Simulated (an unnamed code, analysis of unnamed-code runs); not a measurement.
# Preparing SrAl2S4 (Cccm) as a host crystal, part 2 of 3

Aim: the runs on the perfect crystal SrAl2S4 (Cccm) that a defect calculation needs first.

unnamed code; plane-wave PAW DFT, LDA; relaxation of the host's cell and atoms (the session's first sound run).

So far: The structure; Host cell relaxation; Primitive cell on a dense mesh.

## 4. Self-consistent run

This step: plane-wave PAW DFT, LDA; single point of the defect-free supercell, a test of its k-points (unnamed code).

System of this step: SrAl2S4 (Cccm). The cell holds 56 atoms: 8 Sr, 16 Al and 32 S. Cell: a = 14.481 Å, b = 11.830 Å, c = 11.780 Å, α = 75.7°, β = 52.3°, γ = 52.0°.

File pristine.sampling/input.yaml:

```yaml
crystal:
  lattice:
    - [0.0, 10.2110207552, 10.2684208001]
    - [5.8736582894, 0.0, 10.2684208001]
    - [5.8736582894, 10.2110207552, 0.0]
  atoms:
    - { symbol: Sr, position: [0.375, 0.875, 0.125] }
    - { symbol: Sr, position: [0.375, 0.875, 0.625] }
    - { symbol: Sr, position: [0.875, 0.375, 0.125] }
    - { symbol: Sr, position: [0.875, 0.375, 0.625] }
    - { symbol: Sr, position: [0.125, 0.625, 0.375] }
    - { symbol: Sr, position: [0.125, 0.625, 0.875] }
    - { symbol: Sr, position: [0.625, 0.125, 0.375] }
    - { symbol: Sr, position: [0.625, 0.125, 0.875] }
    - { symbol: Al, position: [0.1183264546, 0.8816735454, 0.1196462806] }
    - { symbol: Al, position: [0.1183264546, 0.8816735454, 0.6196462806] }
    - { symbol: Al, position: [0.6183264546, 0.3816735454, 0.1196462806] }
    - { symbol: Al, position: [0.6183264546, 0.3816735454, 0.6196462806] }
    - { symbol: Al, position: [0.3816735454, 0.6183264546, 0.3803537194] }
    - { symbol: Al, position: [0.3816735454, 0.6183264546, 0.8803537194] }
    - { symbol: Al, position: [0.8816735454, 0.1183264546, 0.3803537194] }
    - { symbol: Al, position: [0.8816735454, 0.1183264546, 0.8803537194] }
    - { symbol: Al, position: [0.3696462806, 0.1303537194, 0.3683264546] }
    - { symbol: Al, position: [0.3696462806, 0.1303537194, 0.8683264546] }
    - { symbol: Al, position: [0.8696462806, 0.6303537194, 0.3683264546] }
    - { symbol: Al, position: [0.8696462806, 0.6303537194, 0.8683264546] }
    - { symbol: Al, position: [0.1303537194, 0.3696462806, 0.1316735454] }
    - { symbol: Al, position: [0.1303537194, 0.3696462806, 0.6316735454] }
    - { symbol: Al, position: [0.6303537194, 0.8696462806, 0.1316735454] }
    - { symbol: Al, position: [0.6303537194, 0.8696462806, 0.6316735454] }
    - { symbol: S, position: [0.3243629344, 0.6756370656, 0.0918322127] }
    - { symbol: S, position: [0.3243629344, 0.6756370656, 0.5918322127] }
    - { symbol: S, position: [0.8243629344, 0.1756370656, 0.0918322127] }
    - { symbol: S, position: [0.8243629344, 0.1756370656, 0.5918322127] }
    - { symbol: S, position: [0.1756370656, 0.8243629344, 0.4081677873] }
    - { symbol: S, position: [0.1756370656, 0.8243629344, 0.9081677873] }
    - { symbol: S, position: [0.6756370656, 0.3243629344, 0.4081677873] }
    - { symbol: S, position: [0.6756370656, 0.3243629344, 0.9081677873] }
    - { symbol: S, position: [0.3418322127, 0.1581677873, 0.0743629344] }
    - { symbol: S, position: [0.3418322127, 0.1581677873, 0.5743629344] }
    - { symbol: S, position: [0.8418322127, 0.6581677873, 0.0743629344] }
    - { symbol: S, position: [0.8418322127, 0.6581677873, 0.5743629344] }
    - { symbol: S, position: [0.1581677873, 0.3418322127, 0.4256370656] }
    - { symbol: S, position: [0.1581677873, 0.3418322127, 0.9256370656] }
    - { symbol: S, position: [0.6581677873, 0.8418322127, 0.4256370656] }
    - { symbol: S, position: [0.6581677873, 0.8418322127, 0.9256370656] }
    - { symbol: S, position: [0.4166981011, 0.9166981011, 0.3333018989] }
    - { symbol: S, position: [0.4166981011, 0.9166981011, 0.8333018989] }
    - { symbol: S, position: [0.9166981011, 0.4166981011, 0.3333018989] }
    - { symbol: S, position: [0.9166981011, 0.4166981011, 0.8333018989] }
    - { symbol: S, position: [0.0833018989, 0.0833018989, 0.1666981011] }
    - { symbol: S, position: [0.0833018989, 0.0833018989, 0.6666981011] }
    - { symbol: S, position: [0.5833018989, 0.5833018989, 0.1666981011] }
    - { symbol: S, position: [0.5833018989, 0.5833018989, 0.6666981011] }
    - { symbol: S, position: [0.0833018989, 0.5833018989, 0.1666981011] }
    - { symbol: S, position: [0.0833018989, 0.5833018989, 0.6666981011] }
    - { symbol: S, position: [0.5833018989, 0.0833018989, 0.1666981011] }
    - { symbol: S, position: [0.5833018989, 0.0833018989, 0.6666981011] }
    - { symbol: S, position: [0.4166981011, 0.4166981011, 0.3333018989] }
    - { symbol: S, position: [0.4166981011, 0.4166981011, 0.8333018989] }
    - { symbol: S, position: [0.9166981011, 0.9166981011, 0.3333018989] }
    - { symbol: S, position: [0.9166981011, 0.9166981011, 0.8333018989] }
basis:
  ecutwfc: 420
  xc_grid: 2
hamiltonian:
  xc: lda
kpoints:
  mp_grid: { grid: [1, 1, 1] }
scf:
  occupations: { method: fermi_dirac, width: 0.01 }
  max_iter: 80
```

Command:

```bash
> dft run input.yaml --threads 4 --pin off --max-ram 7536MiB --backend cpu --events-out ev --progress --plain --runs-dir out
```

Numbers of over 12 decimals in the logs are rounded to 6 here.

Output:

```text
[...]
Crystal: 56 atoms, lattice volume = 1231.719 Å³
Basis set: ecut = 420 eV, 24079 PW (Γ), exchange–correlation on 200×160×160 points (8 copies of the dense FFT grid, shifted against one another)
Bands: 216, of which v1, the nominal top of the filled ones, is band 160 counted from 1 (159 counted from 0)
Symmetry: 32 space group operations
[...]
k-points: 1
[...]
SCF iter   1: F=—  HF=-63669.548310 eV  |F-HF|=—  |Δ(HF+E_count)|=         —  Δρ=5.16e-3  dr2=3.21e-1  ethr=1.77e-3  ⟨swp⟩=10.0  Hψ=1244  notcnv=0  defer=15
[...]
SCF iter   7: F=-63669.447829 eV  HF=-63669.447829 eV  |F-HF|=2.03e-8  |Δ(HF+E_count)|=   6.17e-7  Δρ=1.43e-6  dr2=4.39e-8  ethr=3.13e-10  ⟨swp⟩=3.0  Hψ=469  notcnv=0
SCF 1 converged in 7 iterations: F = -63669.447829 eV  dr2 = 4.39e-8
[...]
SCF converged after 7 iterations
Free energy (F): -63669.447829 eV
[...]
Internal energy: -63669.447829 eV  (E = F + TS)
E sigma→0 (E₀):  -63669.447829 eV
Fermi energy:    6.469984 eV
[...]
```

It took 2.8 s on 4 threads of Intel Xeon 6975P-C (Granite Rapids), shared host; peak memory 1.1 GiB; 9.8 s of CPU time.

Numbers from this step:

| Quantity | Value |
| --- | --- |
| energy over dense mesh | 0.005159 eV/atom |

## 5. Defect free supercell relaxed from its symmetric sites

This cell, the one that will hold the defects, is built from the relaxed host. Its coarser k-points can move the atoms a little, so it is relaxed from the symmetric sites, as the reference for the test of stability.

This step: plane-wave PAW DFT, LDA; relaxation of the defect-free supercell from its symmetric sites (unnamed code).

pristine.symmetric/input.yaml, as its differences from pristine.sampling/input.yaml of step 4:

```diff
@@ -72 +72,12 @@
   max_iter: 80
+output:
+  forces: true
+relax:
+  f_tol: 0.01
+  max_steps: 60
+  escape_saddle: false
+checkpoint:
+  write: "../pristine.symmetric.run"
+  compress: false
+  write_wavefunctions: false
+  write_every: 100000
```

Output:

```text
[...]
Crystal: 56 atoms, lattice volume = 1231.719 Å³
Basis set: ecut = 420 eV, 24079 PW (Γ), exchange–correlation on 200×160×160 points (8 copies of the dense FFT grid, shifted against one another)
Bands: 216, of which v1, the nominal top of the filled ones, is band 160 counted from 1 (159 counted from 0)
Symmetry: 32 space group operations
[...]
k-points: 1
[...]
SCF iter   1: F=—  HF=-63669.548311 eV  |F-HF|=—  |Δ(HF+E_count)|=         —  Δρ=5.16e-3  dr2=3.21e-1  ethr=1.77e-3  ⟨swp⟩=10.0  Hψ=1244  notcnv=0  defer=15
[...]
SCF iter   6: F=-63669.447829 eV  HF=-63669.447829 eV  |F-HF|=3.85e-7  |Δ(HF+E_count)|=   6.60e-6  Δρ=6.43e-6  dr2=1.07e-6  ethr=7.81e-10  ⟨swp⟩=5.0  Hψ=693  notcnv=0
SCF 1 converged in 6 iterations: F = -63669.447829 eV  dr2 = 1.07e-6
[...]
relax step   1: F+E_penalty+E_count = -63669.44782915 eV  Δ(F+E_penalty+E_count) = +0.000e0 eV  max|allowed force component| = 1.418e-2 eV/Å  Δτ_max = 0.0000 Å  (6 SCF iters, dr2 threshold 2.50e-6 eV, accepted)
[...]
SCF iter   4: F=-63669.448096 eV  HF=-63669.448096 eV  |F-HF|=6.37e-9  |Δ(HF+E_count)|=   4.24e-9  Δρ=1.12e-6  dr2=3.12e-8  ethr=3.13e-11  ⟨swp⟩=4.0  Hψ=692  notcnv=0
SCF 2 converged in 4 iterations: F = -63669.448096 eV  dr2 = 3.12e-8
relax step   2: F+E_penalty+E_count = -63669.44809562 eV  Δ(F+E_penalty+E_count) = -2.665e-4 eV  max|allowed force component| = 9.390e-3 eV/Å  Δτ_max = 0.0015 Å  (4 SCF iters, accepted)
SCF converged after 4 iterations
Free energy (F): -63669.448096 eV
[...]
Internal energy: -63669.448096 eV  (E = F + TS)
E sigma→0 (E₀):  -63669.448096 eV
Fermi energy:    6.468817 eV
[...]
--- Forces (eV/Å), atoms counted from 1 ---
  atom   1  Sr    -0.00000000     0.00000000    -0.00000000
  atom   2  Sr    -0.00000000     0.00000000    -0.00000000
  atom   3  Sr     0.00000000     0.00000000    -0.00000000
  atom   4  Sr    -0.00000000     0.00000000    -0.00000000
  atom   5  Sr    -0.00000000    -0.00000000     0.00000000
  atom   6  Sr    -0.00000000    -0.00000000     0.00000000
  atom   7  Sr    -0.00000000    -0.00000000     0.00000000
  atom   8  Sr    -0.00000000    -0.00000000     0.00000000
  atom   9  Al     0.00112684     0.00938958     0.00000000
  atom  10  Al     0.00112684     0.00938958     0.00000000
  atom  11  Al     0.00112684     0.00938958     0.00000000
  atom  12  Al     0.00112684     0.00938958     0.00000000
  atom  13  Al    -0.00112684    -0.00938958    -0.00000000
  atom  14  Al    -0.00112684    -0.00938958    -0.00000000
  atom  15  Al    -0.00112684    -0.00938958    -0.00000000
  atom  16  Al    -0.00112684    -0.00938958    -0.00000000
  atom  17  Al    -0.00112684     0.00938958     0.00000000
  atom  18  Al    -0.00112684     0.00938958     0.00000000
  atom  19  Al    -0.00112684     0.00938958     0.00000000
  atom  20  Al    -0.00112684     0.00938958     0.00000000
  atom  21  Al     0.00112684    -0.00938958    -0.00000000
  atom  22  Al     0.00112684    -0.00938958    -0.00000000
  atom  23  Al     0.00112684    -0.00938958    -0.00000000
  atom  24  Al     0.00112684    -0.00938958    -0.00000000
  atom  25  S      0.00355541    -0.00504709    -0.00000000
  atom  26  S      0.00355541    -0.00504709    -0.00000000
  atom  27  S      0.00355541    -0.00504709    -0.00000000
  atom  28  S      0.00355541    -0.00504709    -0.00000000
  atom  29  S     -0.00355541     0.00504709     0.00000000
  atom  30  S     -0.00355541     0.00504709     0.00000000
  atom  31  S     -0.00355541     0.00504709     0.00000000
  atom  32  S     -0.00355541     0.00504709     0.00000000
  atom  33  S     -0.00355541    -0.00504709    -0.00000000
  atom  34  S     -0.00355541    -0.00504709    -0.00000000
  atom  35  S     -0.00355541    -0.00504709    -0.00000000
  atom  36  S     -0.00355541    -0.00504709    -0.00000000
  atom  37  S      0.00355541     0.00504709     0.00000000
  atom  38  S      0.00355541     0.00504709     0.00000000
  atom  39  S      0.00355541     0.00504709     0.00000000
  atom  40  S      0.00355541     0.00504709     0.00000000
[...]
atom  45  S      0.00000000     0.00000000     0.00126818
  atom  46  S     -0.00000000     0.00000000     0.00126818
  atom  47  S     -0.00000000     0.00000000     0.00126818
  atom  48  S     -0.00000000     0.00000000     0.00126818
  atom  49  S      0.00000000     0.00000000     0.00126818
  atom  50  S      0.00000000     0.00000000     0.00126818
  atom  51  S      0.00000000     0.00000000     0.00126818
  atom  52  S      0.00000000     0.00000000     0.00126818
  atom  53  S      0.00000000    -0.00000000    -0.00126818
  atom  54  S      0.00000000    -0.00000000    -0.00126818
  atom  55  S     -0.00000000    -0.00000000    -0.00126818
  atom  56  S     -0.00000000    -0.00000000    -0.00126818
  max |Σ_I F_I| component: 3.47e-18 eV/Å
--- Relaxed structure (2 steps of the walk, 2 accepted, 0 SCFs on fresh bases) ---
  F+E_penalty+E_count = -63669.44809562 eV   max|allowed force component| = 9.390e-3 eV/Å
  atoms:
    - { symbol: Sr, position: [0.375000, 0.875000, 0.125000] }
    - { symbol: Sr, position: [0.375000, 0.875, 0.625000] }
    - { symbol: Sr, position: [0.875000, 0.375000, 0.125000] }
    - { symbol: Sr, position: [0.875000, 0.375000, 0.625000] }
    - { symbol: Sr, position: [0.125000, 0.625, 0.375000] }
    - { symbol: Sr, position: [0.125, 0.625000, 0.875] }
    - { symbol: Sr, position: [0.625, 0.125000, 0.375000] }
    - { symbol: Sr, position: [0.625, 0.125000, 0.875] }
    - { symbol: Al, position: [0.118458, 0.881542, 0.119638] }
    - { symbol: Al, position: [0.118458, 0.881542, 0.619638] }
    - { symbol: Al, position: [0.618458, 0.381542, 0.119638] }
    - { symbol: Al, position: [0.618458, 0.381542, 0.619638] }
    - { symbol: Al, position: [0.381542, 0.618458, 0.380362] }
    - { symbol: Al, position: [0.381542, 0.618458, 0.880362] }
    - { symbol: Al, position: [0.881542, 0.118458, 0.380362] }
    - { symbol: Al, position: [0.881542, 0.118458, 0.880362] }
    - { symbol: Al, position: [0.369638, 0.130362, 0.368458] }
    - { symbol: Al, position: [0.369638, 0.130362, 0.868458] }
    - { symbol: Al, position: [0.869638, 0.630362, 0.368458] }
    - { symbol: Al, position: [0.869638, 0.630362, 0.868458] }
    - { symbol: Al, position: [0.130362, 0.369638, 0.131542] }
    - { symbol: Al, position: [0.130362, 0.369638, 0.631542] }
    - { symbol: Al, position: [0.630362, 0.869638, 0.131542] }
    - { symbol: Al, position: [0.630362, 0.869638, 0.631542] }
    - { symbol: S, position: [0.324461, 0.675539, 0.091780] }
    - { symbol: S, position: [0.324461, 0.675539, 0.591780] }
    - { symbol: S, position: [0.824461, 0.175539, 0.091780] }
    - { symbol: S, position: [0.824461, 0.175539, 0.591780] }
    - { symbol: S, position: [0.175539, 0.824461, 0.408220] }
    - { symbol: S, position: [0.175539, 0.824461, 0.908220] }
    - { symbol: S, position: [0.675539, 0.324461, 0.408220] }
    - { symbol: S, position: [0.675539, 0.324461, 0.908220] }
    - { symbol: S, position: [0.341780, 0.158220, 0.074461] }
    - { symbol: S, position: [0.341780, 0.158220, 0.574461] }
    - { symbol: S, position: [0.841780, 0.658220, 0.074461] }
    - { symbol: S, position: [0.841780, 0.658220, 0.574461] }
    - { symbol: S, position: [0.158220, 0.341780, 0.425539] }
    - { symbol: S, position: [0.158220, 0.341780, 0.925539] }
    - { symbol: S, position: [0.658220, 0.841780, 0.425539] }
    - { symbol: S, position: [0.658220, 0.841780, 0.925539] }
    - { symbol: S, position: [0.416750, 0.916750, 0.333250] }
    - { symbol: S, position: [0.416750, 0.916750, 0.833250] }
    - { symbol: S, position: [0.916750, 0.416750, 0.333250] }
    - { symbol: S, position: [0.916750, 0.416750, 0.833250] }
    - { symbol: S, position: [0.083250, 0.083250, 0.166750] }
    - { symbol: S, position: [0.083250, 0.083250, 0.666750] }
    - { symbol: S, position: [0.583250, 0.583250, 0.166750] }
    - { symbol: S, position: [0.583250, 0.583250, 0.666750] }
    - { symbol: S, position: [0.083250, 0.583250, 0.166750] }
    - { symbol: S, position: [0.083250, 0.583250, 0.666750] }
    - { symbol: S, position: [0.583250, 0.083250, 0.166750] }
    - { symbol: S, position: [0.583250, 0.083250, 0.666750] }
    - { symbol: S, position: [0.416750, 0.416750, 0.333250] }
    - { symbol: S, position: [0.416750, 0.416750, 0.833250] }
    - { symbol: S, position: [0.916750, 0.916750, 0.333250] }
    - { symbol: S, position: [0.916750, 0.916750, 0.833250] }
```

Wall time 5 s (4 threads); peak memory 1.1 GiB; 18 s of CPU time.

No atom moved by 0.005 Å in the relaxation.

[end of part 2 of 3]

[Logs are printed without paths, hosts, clocks, repeated set-up lines and the standing remarks that a program may print on its own settings, such as how far it seeks lower states.]

[Hosts, paths, dates, database ids (printed as entryN), source tags and the programs' standing remarks are cut or masked in the printed files.]

[Runs of the host that timed out are not shown.]

[For some hosts the program warned that the k-mesh of the response run may be too coarse for force constants and the static dielectric constant; such warnings are not always shown.]
